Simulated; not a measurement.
# GaSb (F-43m): energy less the reference against strain, fitted and tested on a withheld row

The database entry behind the starting cell differs from later determinations by our own check (about 0.4 % long), so it need not match the best structure at ambient conditions.

System: GaSb (F-43m), 1 Ga and 1 Sb in the cell. From the study “GaSb (F-43m) under biaxial strain in the (001) plane”.

Method: DFT r2SCAN, scalar-relativistic, plane waves, PAW; PAW set soft_1. Settings shared by all rows: cutoff 500 eV, Gaussian occupations, smearing width 0.02 eV. Spin-orbit coupling is left out, which can matter for the heavy elements here. The PAW files were made for PBE; the program adapts parts of them to the functional of the run, but their partial waves stay those of PBE, an approximation that was not tested in this session. Only the zone centre was solved, so an instability at another wavevector cannot show here. The k mesh is shifted off Γ, so the gap on the mesh misses a band edge that lies there. The shift also lowers the symmetry that the program can use, which splits degenerate modes slightly; labels are left out.

Stress is positive in compression; energies are extrapolated to zero smearing, and E0 is that at rest; the edges not held and the atoms are relaxed in each cell; all runs use 12×12×12 k points and Gaussian smearing of 0.02 eV.

Computed values, one withheld:

| strain (%) | energy less the reference (meV/atom) |
| --- | --- |
| -4 | 28.96 |
| -3 | 15.90 |
| -2 | 6.89 |
| -1 | 1.67 |
| 0 | 0.00 |
| 1 | 1.62 |
| 2 | 6.29 |
| 3 | ? |
| 4 | 23.89 |

**Question.** What energy less the reference should the row at strain = 3 % hold? Fit a suitable law to the other rows.

**Law.** Counted from rest, the energy starts with the square of the strain, and a cubic term holds the first anharmonic part. In symbols, E = c2 x² + c3 x³, x in %, with energy less the reference in meV/atom.

**Fit.** Least squares on 7 rows gives c2 = 1.6509 and c3 = -0.039494.

| strain (%) | computed | fit | computed − fit |
| --- | --- | --- | --- |
| -4 | 28.96 | 28.942 | 0.018 |
| -3 | 15.90 | 15.924 | -0.024 |
| -2 | 6.89 | 6.920 | -0.030 |
| -1 | 1.67 | 1.690 | -0.020 |
| 1 | 1.62 | 1.611 | 0.009 |
| 2 | 6.29 | 6.288 | 0.002 |
| 4 | 23.89 | 23.887 | 0.003 |

The cubic term is negative, so stretching costs less than compression of the same size.

**Prediction.** At strain = 3 % the law predicts 13.792 meV/atom. The computed value is 13.79 meV/atom, within one unit of its last digit of the prediction. The row lies between fitted rows, so this is an interpolation. The miss is of the size of the rounding of the printed values.

Measured cost of this study's runs, whether or not they are used above (r2SCAN, GaSb, 2 atoms, cutoff 500 eV), all on 4 threads of AMD EPYC 9B45 (Zen 5), shared host:

| run | k-mesh | runs | wall time |
| --- | --- | --- | --- |
| cell relaxation | 10×10×10 | 1 | 4 s |
| cell relaxation | 12×12×12 | 9 | 10 to 38 s each |
| DFPT phonons | 12×12×12 | 9 | 40 s to 2.3 min each |

[Hosts, paths, dates, database ids (printed as entryN), source tags and the programs' standing remarks are cut or masked in the printed files.]
